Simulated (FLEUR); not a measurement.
# Collinear magnetic orders of CeAg with FLEUR, part 2 of 3

Wanted: the moments of CeAg and the energy of each order that was tried.

FLEUR MaX-R8.1; PBE with U = 6 eV on Ce f; all-electron FLAPW, Dirac cores, scalar-relativistic bands.

So far, largest spin moment in the muffin-tin sphere (μB): step 2 (order 1, typed as ferro +) 1.00.

### Step 3. Run 2 (antiferro q=(0,1/2,1/2) +-)

Reversing part of the moments tests the sign of the couplings between them.

This order needs a doubled cell of 4 atoms. The mesh is halved along the doubled vector, so that both cells sample the same points. The k list default-1 (kpts.xml, not shown) is a Γ-centred 6×3×6 mesh.

The input, inp.xml:

```
<?xml version="1.0" encoding="UTF-8" standalone="no"?>
<fleurInput fleurInputVersion="0.39">
   <comment>
      CeAg
   </comment>
   <calculationSetup>
      <cutoffs Kmax="3.6" Gmax="10.8" GmaxXC="10.8" numbands="0"/>
      <scfLoop itmax="130" minDistance="0.0001" maxIterBroyd="15" imix="Anderson" alpha="0.05" precondParam="0.0" spinf="2.0" sdNocoIR="T"/>
      <coreElectrons ctail="T" frcor="F" kcrel="0" coretail_lmax="0"/>
      <xcFunctional name="pbe" relativisticCorrections="F"/>
      <magnetism jspins="2"/>
      <soc l_soc="F" theta="0.0" phi="0.0" spav="F"/>
      <expertModes spex="0" secvar="F"/>
      <geometryOptimization l_f="F" forcealpha="1.0" forcemix="BFGS" epsdisp="0.00001" epsforce="0.00001"/>
      <ldaU l_linMix="F" mixParam="0.05" spinf="1.0"/>
   </calculationSetup>
   <cell>
      <bzIntegration valenceElectrons="58.0" mode="hist" fermiSmearingEnergy="0.00183747">
         <kPointListSelection listName="default-1"/>
         <xi:include xmlns:xi="http://www.w3.org/2001/XInclude" href="kpts.xml"> </xi:include>
      </bzIntegration>
      <xi:include xmlns:xi="http://www.w3.org/2001/XInclude" href="sym.xml"> </xi:include>
      <bulkLattice scale="1.0">
         <bravaisMatrix>
            <row-1>    7.0656859798793992     0.0000000000000000     0.0000000000000000</row-1>
            <row-2>    0.0000000000000000    14.1313719597587983     0.0000000000000000</row-2>
            <row-3>    0.0000000000000000     7.0656859798793992     7.2017462608505998</row-3>
         </bravaisMatrix>
      </bulkLattice>
   </cell>
   <atomSpecies>
      <species name="Cerium (Ce1.001" element="Ce" atomicNumber="58">
         <mtSphere radius="2.8" gridPoints="925" logIncrement="0.014"/>
         <atomicCutoffs lmax="10" lnonsphr="8"/>
         <electronConfig flipSpins="F">
            <coreConfig>(1s1/2) (2s1/2) (2p1/2) (2p3/2) (3s1/2) (3p1/2) (3p3/2) (4s1/2) (3d3/2) (3d5/2) (4p1/2) (4p3/2) (4d3/2) (4d5/2)</coreConfig>
            <valenceConfig>(5s1/2) (5p1/2) (5p3/2) (6s1/2) (5d3/2) (5d5/2) (4f5/2) (4f7/2)</valenceConfig>
            <stateOccupation state="(5d3/2)" spinUp="0.2" spinDown="0.2"/>
            <stateOccupation state="(5d5/2)" spinUp="0.3005" spinDown="0.2995"/>
            <stateOccupation state="(4f5/2)" spinUp="0.4285714285714" spinDown="0.0"/>
            <stateOccupation state="(4f7/2)" spinUp="0.5714285714286" spinDown="0.0"/>
         </electronConfig>
         <energyParameters s="6" p="6" d="5" f="4"/>
         <ldaU l="3" U="6.0" J="0.0" l_amf="F"/>
         <lo type="SCLO" l="0" n="5" eDeriv="0"/>
         <lo type="SCLO" l="1" n="5" eDeriv="0"/>
      </species>
      <species name="Cerium (Ce-1.001" element="Ce" atomicNumber="58">
         <mtSphere radius="2.8" gridPoints="925" logIncrement="0.014"/>
         <atomicCutoffs lmax="10" lnonsphr="8"/>
         <electronConfig flipSpins="F">
            <coreConfig>(1s1/2) (2s1/2) (2p1/2) (2p3/2) (3s1/2) (3p1/2) (3p3/2) (4s1/2) (3d3/2) (3d5/2) (4p1/2) (4p3/2) (4d3/2) (4d5/2)</coreConfig>
            <valenceConfig>(5s1/2) (5p1/2) (5p3/2) (6s1/2) (5d3/2) (5d5/2) (4f5/2) (4f7/2)</valenceConfig>
            <stateOccupation state="(5d3/2)" spinUp="0.2" spinDown="0.2"/>
            <stateOccupation state="(5d5/2)" spinUp="0.2995" spinDown="0.3005"/>
            <stateOccupation state="(4f5/2)" spinUp="0.0" spinDown="0.4285714285714"/>
            <stateOccupation state="(4f7/2)" spinUp="0.0" spinDown="0.5714285714286"/>
         </electronConfig>
         <energyParameters s="6" p="6" d="5" f="4"/>
         <ldaU l="3" U="6.0" J="0.0" l_amf="F"/>
         <lo type="SCLO" l="0" n="5" eDeriv="0"/>
         <lo type="SCLO" l="1" n="5" eDeriv="0"/>
      </species>
      <species name="Silver (Ag)" element="Ag" atomicNumber="47">
         <mtSphere radius="2.8" gridPoints="925" logIncrement="0.014"/>
         <atomicCutoffs lmax="10" lnonsphr="8"/>
         <electronConfig flipSpins="F">
            <coreConfig>(1s1/2) (2s1/2) (2p1/2) (2p3/2) (3s1/2) (3p1/2) (3p3/2) (4s1/2) (3d3/2) (3d5/2)</coreConfig>
            <valenceConfig>(4p1/2) (4p3/2) (5s1/2) (4d3/2) (4d5/2)</valenceConfig>
            <stateOccupation state="(5s1/2)" spinUp="0.500000" spinDown="0.500000"/>
         </electronConfig>
         <energyParameters s="5" p="5" d="4" f="4"/>
         <lo type="SCLO" l="1" n="4" eDeriv="0"/>
      </species>
   </atomSpecies>
   <atomGroups>
      <atomGroup species="Cerium (Ce1.001">
         <relPos label="                   1">1.000/2.000 .0000000000 1.000/2.000</relPos>
         <force calculate="T" relaxXYZ="TTT"/>
      </atomGroup>
      <atomGroup species="Cerium (Ce-1.001">
         <relPos label="                   2">1.000/2.000 1.000/2.000 1.000/2.000</relPos>
         <force calculate="T" relaxXYZ="TTT"/>
      </atomGroup>
      <atomGroup species="Silver (Ag)">
         <relPos label="                   3">.0000000000 .0000000000 .0000000000</relPos>
         <relPos label="                   4">.0000000000 1.000/2.000 .0000000000</relPos>
         <force calculate="T" relaxXYZ="TTT"/>
      </atomGroup>
   </atomGroups>
   <output dos="F" band="F" slice="F">
      <bandDOS minEnergy="-.5*Htr" maxEnergy="0.5*Htr" sigma="0.015" storeEVData="T"/>
      <plotting iplot="0" polar="F">
         <plot TwoD="T" vec1="  1.0  0.0  0.0" vec2="  0.0  1.0  0.0" vec3="  0.0  0.0  1.0" zero="  0.0  0.0  0.0" file="plot"/>
      </plotting>
      <moessbauerParams electricFieldGradient="F" isomerShift="F" coreHyperfine="F" valenceHyperfine="F"/>
   </output>
</fleurInput>
```

The input, crystal.txt:

```
CeAg
&input film=F cartesian=F /
3.73900000000  0.00000000000  0.00000000000
0.00000000000  7.47800000000  0.00000000000
0.00000000000  3.73900000000  3.81100000000
1.8897261246
1.0 1.0 1.0

4
58 0.50000000000  0.00000000000  0.50000000000 : 1.001
58 0.50000000000  0.50000000000  0.50000000000 : -1.001
47 0.00000000000  0.00000000000  0.00000000000
47 0.00000000000  0.50000000000  0.00000000000

&kpt div1=6 div2=3 div3=6 gamma=T /
```

Started as:

```bash
OMP_NUM_THREADS=1 inpgen -f crystal.txt > inpgen.log  # inp.xml is then edited as shown
OMP_NUM_THREADS=1 mpirun -n 4 fleur_MPI > fleur.log
```

Output:

```text
[banner, memory and clock lines left out]
Welcome to FLEUR        (www.flapw.de)
      MaX-Release 8.1          (www.max-centre.eu)

 ========== k-point set info ==========
 Selected k-point list: default-1
 k-point list type: mesh
 6 x 3 x 6
 Number of k points: 32

 ------------Calculation Setup---------------------------
 Number of PE/node        :            4
 Number of OMP-threads    :            1
 k-points in parallel     :            4
 pe's per k-point         :            1
 No of k-point loops      :            8
 Eigenvalue solver        :       lapack
 Number of basis functions:          608
 Approximate size of matrices (H+S) per k-point:         0.006 GB
 Iteration:     1   Distance:      20.39121748 me/bohr^3
 Iteration:     2   Distance:      18.53184589 me/bohr^3
 Iteration:     3   Distance:      11.61844953 me/bohr^3
 Iteration:     4   Distance:       9.30321224 me/bohr^3
 Iteration:     5   Distance:       1.23277808 me/bohr^3
 Iteration:     6   Distance:       0.73100710 me/bohr^3
 Iteration:     7   Distance:       0.53987208 me/bohr^3
 Iteration:     8   Distance:       0.06526400 me/bohr^3
 Iteration:     9   Distance:       0.06222760 me/bohr^3
 Iteration:    10   Distance:       0.01761817 me/bohr^3
 Iteration:    11   Distance:       0.01285847 me/bohr^3
 Iteration:    12   Distance:       0.00890434 me/bohr^3
 Iteration:    13   Distance:       0.00622134 me/bohr^3
 Iteration:    14   Distance:       0.00675401 me/bohr^3
 Iteration:    15   Distance:       0.00543218 me/bohr^3
 Iteration:    16   Distance:       0.00438250 me/bohr^3
 Iteration:    17   Distance:       0.00281742 me/bohr^3
 Iteration:    18   Distance:       0.00204726 me/bohr^3
 Iteration:    19   Distance:       0.00161461 me/bohr^3
 Iteration:    20   Distance:       0.00110139 me/bohr^3
 Iteration:    21   Distance:       0.00116098 me/bohr^3
 Iteration:    22   Distance:       0.00073587 me/bohr^3
 Iteration:    23   Distance:       0.00020115 me/bohr^3
 Iteration:    24   Distance:       0.00016198 me/bohr^3
 Iteration:    25   Distance:       0.00005581 me/bohr^3

 ********************************************************************
 Run finished successfully
 Stop message:
   all done
 ********************************************************************

--- out.xml (last complete iteration) ---
<iteration numberForCurrentRun="   25" overallNumber="   25">
         [... left out ...]
         <bandgap value="0.0963019545" units="eV"/>
         <sumValenceSingleParticleEnergies value="-22.5587911927" units="Htr"/>
         <FermiEnergy value="0.3313099946" units="Htr"/>
         <valenceDensity>
            <mtCharges spin="1">
               <mtCharge atomType="1" total="5.3324833" s="1.0561416" p="2.8552255" d="0.4226969" f="0.9964885"/>
               <mtCharge atomType="2" total="4.2897037" s="1.0529462" p="2.8469001" d="0.3649075" f="0.0230802"/>
               <mtCharge atomType="3" total="8.2300243" s="0.3687662" p="3.1926786" d="4.6616168" f="0.0052183"/>
            </mtCharges>
            <mtCharges spin="2">
               <mtCharge atomType="1" total="4.2897036" s="1.0529462" p="2.8469000" d="0.3649074" f="0.0230802"/>
               <mtCharge atomType="2" total="5.3324831" s="1.0561415" p="2.8552256" d="0.4226967" f="0.9964886"/>
               <mtCharge atomType="3" total="8.2300243" s="0.3687662" p="3.1926786" d="4.6616168" f="0.0052183"/>
            </mtCharges>
            <spinDependentCharge spin="1" total="29.0000003" interstitial="2.9177647" mtSpheres="26.0822356"/>
            <spinDependentCharge spin="2" total="28.9999997" interstitial="2.9177644" mtSpheres="26.0822353"/>
            <totalCharge value="58.0000000000"/>
         </valenceDensity>
         [... left out ...]
         <magneticMomentsInMTSpheres units="muBohr">
            <globalMagMoment atomType="1" vec="0.00000   0.00000   1.04278"/>
            <localMagMoment atomType="1" vec="0.00000   0.00000   1.04278"/>
            <globalMagMoment atomType="2" vec="0.00000   0.00000  -1.04278"/>
            <localMagMoment atomType="2" vec="0.00000   0.00000  -1.04278"/>
            <globalMagMoment atomType="3" vec="0.00000   0.00000   0.00000"/>
            <localMagMoment atomType="3" vec="0.00000   0.00000   0.00000"/>
         </magneticMomentsInMTSpheres>
         [... left out ...]
         <totalEnergy value="   -28365.3363457918" units="Htr">
            <sumOfEigenvalues value="   -17303.2994902303">
               <coreElectrons value="-17280.7406990377"/>
               <valenceElectrons value="-22.5587911927"/>
            </sumOfEigenvalues>
            <densityCoulombPotentialIntegral value="-46515.0392474245"/>
            <densityEffectivePotentialIntegral value="-47454.4313417564"/>
            <chargeDenXCDenIntegral value="-719.5873637664"/>
            <FockExchangeEnergyValence value="0.0000000000"/>
            <FockExchangeEnergyCore value="0.0000000000"/>
         [... left out ...]
            <dftUCorrection value="-0.2098965661"/>
            <tkbTimesEntropy value="0.0008764889"/>
            <freeEnergy value="-28365.3372222807"/>
            <extrapolationTo0K value="-28365.3367840363"/>
         </totalEnergy>
         [... left out ...]
         <ldaUDensityMatrixConvergence>
            <distance spin="1" distance="0.000001"/>
            <distance spin="2" distance="0.000001"/>
         </ldaUDensityMatrixConvergence>
         <densityConvergence units="me/bohr^3">
            <chargeDensity spin="1" distance="0.0000327666"/>
            <chargeDensity spin="2" distance="0.0000327552"/>
            <overallChargeDensity distance="0.0000558129"/>
            <spinDensity distance="0.0000343223"/>
         </densityConvergence>
      </iteration>
```

The job ended after 91 s (4 MPI ranks of Intel Xeon Platinum 8488C (Sapphire Rapids), shared host; peak memory 0.46 GiB).

Spin moment in the muffin-tin sphere by atom:

```tsv
atom	spin moment in the muffin-tin sphere (μB)
Ce1	1.04
Ce2	-1.04
Ag3	0.00
Ag4	0.00
```

Numbers from this step:

```
free energy                                                       : -771860.1472 eV
program's band gap on this mesh (in a metal only a level spacing) : 0.09630 eV
magnetization                                                     : 0 μB
final state                                                       : antiferromagnetic
```

It lies 2.35 meV a seeded atom under the first start, and its largest moment is 1.04 μB against 1.00 μB.

### Step 4. Order 3, typed as antiferro q=(1/2,1/2,1/2) +-

Another pattern of signs weighs the neighbour shells otherwise.

This order needs a doubled cell of 4 atoms. The mesh is halved along the doubled vector, so that both cells sample the same points. The k list default-1 (kpts.xml, not shown) is a Γ-centred 3×6×6 mesh.

Edit inp.xml of step 3 so:

```diff
@@ -24,5 +24,5 @@
          <bravaisMatrix>
-            <row-1>    7.0656859798793992     0.0000000000000000     0.0000000000000000</row-1>
-            <row-2>    0.0000000000000000    14.1313719597587983     0.0000000000000000</row-2>
-            <row-3>    0.0000000000000000     7.0656859798793992     7.2017462608505998</row-3>
+            <row-1>   14.1313719597587983     0.0000000000000000     0.0000000000000000</row-1>
+            <row-2>    7.0656859798793992     7.0656859798793992     0.0000000000000000</row-2>
+            <row-3>    7.0656859798793992     0.0000000000000000     7.2017462608505998</row-3>
          </bravaisMatrix>
@@ -77,3 +77,3 @@
       <atomGroup species="Cerium (Ce1.001">
-         <relPos label="                   1">1.000/2.000 .0000000000 1.000/2.000</relPos>
+         <relPos label="                   1">1.000/2.000 1.000/2.000 1.000/2.000</relPos>
          <force calculate="T" relaxXYZ="TTT"/>
@@ -81,3 +81,3 @@
       <atomGroup species="Cerium (Ce-1.001">
-         <relPos label="                   2">1.000/2.000 1.000/2.000 1.000/2.000</relPos>
+         <relPos label="                   2">.0000000000 1.000/2.000 1.000/2.000</relPos>
          <force calculate="T" relaxXYZ="TTT"/>
@@ -85,4 +85,4 @@
       <atomGroup species="Silver (Ag)">
-         <relPos label="                   3">.0000000000 .0000000000 .0000000000</relPos>
-         <relPos label="                   4">.0000000000 1.000/2.000 .0000000000</relPos>
+         <relPos label="                   3">-1.000/4.000 .0000000000 .0000000000</relPos>
+         <relPos label="                   4">1.000/4.000 .0000000000 .0000000000</relPos>
          <force calculate="T" relaxXYZ="TTT"/>
```

The input, crystal.txt:

```
CeAg
&input film=F cartesian=F /
7.47800000000  0.00000000000  0.00000000000
3.73900000000  3.73900000000  0.00000000000
3.73900000000  0.00000000000  3.81100000000
1.8897261246
1.0 1.0 1.0

4
58 0.75000000000  0.50000000000  0.50000000000 : 1.001
58 0.25000000000  0.50000000000  0.50000000000 : -1.001
47 0.00000000000  0.00000000000  0.00000000000
47 0.50000000000  0.00000000000  0.00000000000

&kpt div1=3 div2=6 div3=6 gamma=T /
```

Output:

```text
[banner, memory and clock lines left out]
Welcome to FLEUR        (www.flapw.de)
      MaX-Release 8.1          (www.max-centre.eu)

 ========== k-point set info ==========
 Selected k-point list: default-1
 k-point list type: mesh
 3 x 6 x 6
 Number of k points: 32

 [... set-up left out ...]
 Iteration:     1   Distance:      20.39091816 me/bohr^3
 Iteration:     2   Distance:      18.53180832 me/bohr^3
 Iteration:     3   Distance:      11.61709822 me/bohr^3
 Iteration:     4   Distance:       9.30578886 me/bohr^3
 Iteration:     5   Distance:       1.23464227 me/bohr^3
[...]
[... left out ...]
            <freeEnergy value="-28365.3371446818"/>
            <extrapolationTo0K value="-28365.3367260783"/>
         </totalEnergy>
         [... left out ...]
         <ldaUDensityMatrixConvergence>
            <distance spin="1" distance="0.000000"/>
            <distance spin="2" distance="0.000000"/>
         </ldaUDensityMatrixConvergence>
         <densityConvergence units="me/bohr^3">
            <chargeDensity spin="1" distance="0.0000239666"/>
            <chargeDensity spin="2" distance="0.0000235119"/>
            <overallChargeDensity distance="0.0000335878"/>
            <spinDensity distance="0.0000335599"/>
         </densityConvergence>
      </iteration>
```

Wall time 66 s (4 MPI ranks); peak memory 0.45 GiB.

Spin moment in the muffin-tin sphere by atom:

```tsv
atom	spin moment in the muffin-tin sphere (μB)
Ce1	1.01
Ce2	-1.01
Ag3	0.00
Ag4	0.00
```

Read from the output:

```
free energy                                                       : -771860.1450 eV
program's band gap on this mesh (in a metal only a level spacing) : 0.09284 eV
magnetization                                                     : 0 μB
final state                                                       : antiferromagnetic
```

It lies 1.30 meV a seeded atom under the first start, and its largest moment is 1.01 μB against 1.00 μB.

### Step 5. The states side by side

Free energies are divided by the number of seeded atoms, so that cells of unlike size compare. Wavevectors q in the names are fractions of the primitive cell's reciprocal vectors.

Orders:

```tsv
start	final state	typed order kept	energy over the lowest (meV a seeded atom)	largest sphere moment (μB)	net moment (μB a primitive cell)	mesh matched	CPU time (s)
ferro +	ferromagnetic	yes	2.353	1.004	1.034	yes	105.8
antiferro q=(0,1/2,1/2) +-	antiferromagnetic	yes	0	1.043	0	yes	363
antiferro q=(1/2,1/2,1/2) +-	antiferromagnetic	yes	1.056	1.015	0	yes	261.3
```

[end of part 2 of 3]

[Logs and program files are shortened in this print: banners, set-up blocks, solver, clock and traceback lines can be left out without a mark of their own.]

[Logs are printed without paths, hosts, clocks, repeated set-up lines and the standing remarks that a program may print on its own settings, such as how far it seeks lower states.]

[Hosts, paths, dates, database ids (printed as entryN), source tags and the programs' standing remarks are cut or masked in the printed files.]

[Where a cell is said to come from a database of computed structures, the database is the Materials Project.]
